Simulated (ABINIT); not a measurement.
## GaS (P6_3/mmc): G0W0 in ABINIT against the wavefunction cutoff in GW

How does the gap of GaS (P6_3/mmc) converge in the wavefunction cutoff in GW?

Method: PBE and many-body steps on it, plane waves, in ABINIT 10.8.3.

Report form: the programs' logs are mostly left out.

### 1. The structure

The structure is hexagonal, space group P6_3/mmc (No. 194). The conventional cell has a = 3.585 Å, b = 3.585 Å, c = 15.500 Å, α = 90.00°, β = 90.00°, γ = 120.00°. Nearest to Ga lie 3 S at 2.34 Å and 1 Ga at 2.48 Å. Nearest to S lie 3 Ga at 2.34 Å. Farther neighbours and most contacts between anions are not listed.

The cell and positions come from the Crystallography Open Database and are kept as given unless a step says otherwise.

### 2. Screening, 3×3×1 mesh, 137 bands, screening to 106.1 eV

This step: ABINIT 10.8.3; RPA screening on PBE, plane waves, norm-conserving pseudopotentials.

The RPA dielectric matrix is built and inverted for each q.

run.abi reads:

```
acell 3*1.0 Angstrom
rprim 
  3.585000000019 -0.000000000004 0.000000000000
  -1.792500000006 3.104701072586 0.000000000000
  0.000000000000 0.000000000000 15.500000000000
ntypat 2
znucl 31 16
natom 8
typat 1 1 1 1 2 2 2 2
xred 
  0.333333333333 0.666666666667 0.170000000000
  0.666666666667 0.333333333333 0.670000000000
  0.333333333333 0.666666666667 0.330000000000
  0.666666666667 0.333333333333 0.830000000000
  0.333333333333 0.666666666667 0.600000000000
  0.666666666667 0.333333333333 0.100000000000
  0.333333333333 0.666666666667 0.900000000000
  0.666666666667 0.333333333333 0.400000000000
pp_dirpath "pseudos"
pseudos "Ga.upf, S.upf"
ecut 36
ngkpt 3 3 1
nshiftk 1
shiftk 0 0 0
kptopt 1
chksymbreak 0
istwfk *1
occopt 1
irdwfk 1
optdriver 3
nband 137
ecuteps 3.9
inclvkb 2
awtr 1
symchi 1
ecutwfn 10.8
indata_prefix "in"
outdata_prefix "out"
tmpdata_prefix "tmp"
```

The run is started by

```sh
OMP_NUM_THREADS=1 mpirun -n 8 abinit run.abi > log
```

Wall time 13 s (8 MPI ranks of AMD EPYC 7R43, shared host); peak memory 1.1 GiB.

This step gave:

```
ε∞ with local fields, on this mesh, along the program's q direction : 9.763
the same without local fields                                       : 11.18
plasma frequency                                                    : 23.73 eV
plane waves in the screening matrix                                 : 393
```

Local fields lower ε∞ by 13 %. On a Γ-centred mesh this coarse the value itself is usually too large, while a short band sum pulls it down.

### 3. 10.8 Ha

This step: G0W0 on PBE, plane waves, norm-conserving pseudopotentials.

run.abi: that of step 2 with these lines changed.

```diff
@@ -29,8 +29,15 @@
 irdwfk 1
-optdriver 3
+optdriver 4
 nband 137
+gwcalctyp 0
+ecutsigx 10.8
+symsigma 1
+nkptgw 1
+kptgw 
+  0.0000000000 0.0000000000 0.0000000000
+bdgw 
+  36 40
 ecuteps 3.9
-inclvkb 2
-awtr 1
-symchi 1
+irdscr 1
+ppmodel 1
 ecutwfn 10.8
```

The job ended after 7.8 s (8 MPI ranks; peak memory 0.91 GiB; 59 s of CPU time).

This step gave:

| Item | Value |
| --- | --- |
| G0W0 gap on the points computed | 2.683 eV |
| starting gap on the mesh | 1.651 eV |
| k of the valence top | 0, 0, 0 |
| k of the conduction bottom | 0, 0, 0 |
| Z at the valence top | 0.784 |
| Z at the conduction bottom | 0.797 |
| least direct G0W0 gap on the computed points | 2.683 eV |

### 4. Screening, 3×3×1 mesh, 137 bands, screening to 106.1 eV

This step: RPA screening on PBE, plane waves, norm-conserving pseudopotentials.

run.abi: that of step 3 with these lines changed.

```diff
@@ -29,16 +29,9 @@
 irdwfk 1
-optdriver 4
+optdriver 3
 nband 137
-gwcalctyp 0
-ecutsigx 10.8
-symsigma 1
-nkptgw 1
-kptgw 
-  0.0000000000 0.0000000000 0.0000000000
-bdgw 
-  36 40
 ecuteps 3.9
-irdscr 1
-ppmodel 1
-ecutwfn 10.8
+inclvkb 2
+awtr 1
+symchi 1
+ecutwfn 18
 indata_prefix "in"
```

Wall time 21 s (8 MPI ranks); peak memory 1.7 GiB; 2.8 min of CPU time.

Numbers from this step:

```
ε∞ with local fields, on this mesh, along the program's q direction : 9.739
the same without local fields                                       : 11.15
plasma frequency                                                    : 24.55 eV
plane waves in the screening matrix                                 : 393
```

### 5. 18 Ha

The self-energy is evaluated for the states that the input lists, and the levels follow from it, in one-shot runs by the linearised quasiparticle equation.

This step: G0W0 on PBE, plane waves, norm-conserving pseudopotentials.

run.abi: that of step 4 with these lines changed.

```diff
@@ -29,8 +29,15 @@
 irdwfk 1
-optdriver 3
+optdriver 4
 nband 137
+gwcalctyp 0
+ecutsigx 18
+symsigma 1
+nkptgw 1
+kptgw 
+  0.0000000000 0.0000000000 0.0000000000
+bdgw 
+  36 40
 ecuteps 3.9
-inclvkb 2
-awtr 1
-symchi 1
+irdscr 1
+ppmodel 1
 ecutwfn 18
```

Wall time 9.2 s (8 MPI ranks); peak memory 1.1 GiB.

This step gave:

- G0W0 gap on the points computed: 2.555 eV
- starting gap on the mesh: 1.651 eV
- k of the valence top: 0, 0, 0
- k of the conduction bottom: 0, 0, 0
- Z at the valence top: 0.783
- Z at the conduction bottom: 0.796
- least direct G0W0 gap on the computed points: 2.555 eV

The gap on the mesh goes from 1.65 eV to 2.55 eV, a correction of +0.90 eV.

### 6. Screening, 3×3×1 mesh, 137 bands, screening to 106.1 eV

This step: RPA screening on PBE, plane waves, norm-conserving pseudopotentials.

run.abi: that of step 5 with these lines changed.

```diff
@@ -29,16 +29,9 @@
 irdwfk 1
-optdriver 4
+optdriver 3
 nband 137
-gwcalctyp 0
-ecutsigx 18
-symsigma 1
-nkptgw 1
-kptgw 
-  0.0000000000 0.0000000000 0.0000000000
-bdgw 
-  36 40
 ecuteps 3.9
-irdscr 1
-ppmodel 1
-ecutwfn 18
+inclvkb 2
+awtr 1
+symchi 1
+ecutwfn 27
 indata_prefix "in"
```

Wall time 29 s (8 MPI ranks); peak memory 2 GiB; 3.8 min of CPU time.

This step gave:

```
ε∞ with local fields, on this mesh, along the program's q direction : 9.672
the same without local fields                                       : 11.07
plasma frequency                                                    : 24.64 eV
plane waves in the screening matrix                                 : 393
```

### 7. 27 Ha

This step: G0W0 on PBE, plane waves, norm-conserving pseudopotentials.

run.abi: that of step 6 with these lines changed.

```diff
@@ -29,8 +29,15 @@
 irdwfk 1
-optdriver 3
+optdriver 4
 nband 137
+gwcalctyp 0
+ecutsigx 27
+symsigma 1
+nkptgw 1
+kptgw 
+  0.0000000000 0.0000000000 0.0000000000
+bdgw 
+  36 40
 ecuteps 3.9
-inclvkb 2
-awtr 1
-symchi 1
+irdscr 1
+ppmodel 1
 ecutwfn 27
```

The job ended after 9.4 s (8 MPI ranks; peak memory 1.5 GiB; 72 s of CPU time).

Numbers from this step:

* G0W0 gap on the points computed: 2.552 eV
* starting gap on the mesh: 1.651 eV
* k of the valence top: 0, 0, 0
* k of the conduction bottom: 0, 0, 0
* least direct G0W0 gap on the computed points: 2.552 eV

Against the run before, the gap moves by −0.003 eV.

### 8. Screening, 3×3×1 mesh, 137 bands, screening to 106.1 eV

This step: RPA screening on PBE, plane waves, norm-conserving pseudopotentials.

run.abi: that of step 7 with these lines changed.

```diff
@@ -29,16 +29,8 @@
 irdwfk 1
-optdriver 4
+optdriver 3
 nband 137
-gwcalctyp 0
-ecutsigx 27
-symsigma 1
-nkptgw 1
-kptgw 
-  0.0000000000 0.0000000000 0.0000000000
-bdgw 
-  36 40
 ecuteps 3.9
-irdscr 1
-ppmodel 1
-ecutwfn 27
+inclvkb 2
+awtr 1
+symchi 1
 indata_prefix "in"
```

Elapsed: 84 s, on 8 MPI ranks; peak memory 2.8 GiB; 11 min of CPU time.

Numbers from this step:

* ε∞ with local fields, on this mesh, along the program's q direction: 9.668
* the same without local fields: 11.06
* plasma frequency: 24.65 eV
* plane waves in the screening matrix: 393

### 9. 36 Ha

This step: G0W0 on PBE, plane waves, norm-conserving pseudopotentials.

run.abi: that of step 8 with these lines changed.

```diff
@@ -29,8 +29,15 @@
 irdwfk 1
-optdriver 3
+optdriver 4
 nband 137
+gwcalctyp 0
+ecutsigx 36
+symsigma 1
+nkptgw 1
+kptgw 
+  0.0000000000 0.0000000000 0.0000000000
+bdgw 
+  36 40
 ecuteps 3.9
-inclvkb 2
-awtr 1
-symchi 1
+irdscr 1
+ppmodel 1
 indata_prefix "in"
```

The job ended after 17 s (8 MPI ranks; peak memory 1.9 GiB).

This step gave:

| Quantity | Value |
| --- | --- |
| G0W0 gap on the points computed | 2.556 eV |
| starting gap on the mesh | 1.651 eV |
| k of the valence top | 0, 0, 0 |
| k of the conduction bottom | 0, 0, 0 |
| least direct G0W0 gap on the computed points | 2.556 eV |

Against the run before, the gap moves by +0.004 eV.

### 10. Side by side

Times are wall times on 8 MPI ranks of AMD EPYC 7R43, shared host, good to a factor of about two. A run's time includes the screening step that it read.

| run | mesh | bands | screening cutoff (eV) | DFT gap (eV) | gap on the mesh (eV) | direct (eV) | ε∞ used | time |
| --- | --- | --- | --- | --- | --- | --- | --- | --- |
| 10.8 Ha | 3×3×1 | 137 | 106.1 | 1.651 | 2.683 | 2.683 | 9.76 | 21 s |
| 18 Ha | 3×3×1 | 137 | 106.1 | 1.651 | 2.555 | 2.555 | 9.74 | 31 s |
| 27 Ha | 3×3×1 | 137 | 106.1 | 1.651 | 2.552 | 2.552 | 9.67 | 38 s |
| 36 Ha | 3×3×1 | 137 | 106.1 | 1.651 | 2.556 | 2.556 | 9.67 | 1.7 min |

### 11. Results

```json
{"10.8 Ha": "2.683 eV", "18 Ha": "2.555 eV", "27 Ha": "2.552 eV", "36 Ha": "2.556 eV", "known limits": "not at the basis limit; exchange with frozen shells missing; no spin-orbit coupling; coarse k mesh"}
```

**Reading.** The setting moved: wavefunction cutoff in GW. From 10.8 Ha to 36 Ha the gap moves by −0.13 eV, for 4.8 times the time. It holds to 0.03 eV from 18 Ha on. Bands and screening cutoff are coupled, so a series along one setting does not show full convergence. The exchange cutoff follows the wavefunction cutoff here. Bands and cutoff are finite, so the gap is not at the basis limit. The miss can reach some tenths of an eV and take either sign; the mesh is an error of its own. In the G0W0 runs levels were corrected at 1 k point alone, so a gap called «on the mesh» is the least over those, and an edge elsewhere would be missed. The 3×3×1 mesh is coarse for this cell, which bears on the long-range parts of exchange and screening. The norm-conserving file of at least one element keeps a d shell over frozen s and p shells of the same row. Exchange with those shells is missing from the self-energy, an error of 0.3 to 0.9 eV in cases checked, whose sign depends on which edge lies on those atoms. The many-body steps are scalar-relativistic: spin-orbit coupling is not in them.

[Paths, hosts, dates, memory and timing lines, banners, echoed tables and standing remarks are left out of the program output.]

[Logs are printed without paths, hosts, clocks, repeated set-up lines and the standing remarks that a program may print on its own settings, such as how far it seeks lower states.]

[Runs of the session that timed out or met a known fault of the program may be left out.]

[Hosts, paths, dates, database ids (printed as entryN), source tags and the programs' standing remarks are cut or masked in the printed files.]

[G0W0 gaps are taken among the corrected bands and points alone; a level outside them can change the order at an edge.]

[Where the unnamed code stands beside ABINIT at settings called matched, ABINIT's density can come from a denser mesh and the files from another edition; pairs whose starting gaps differed by over 0.03 eV were left out, so agreement reads better than it is.]
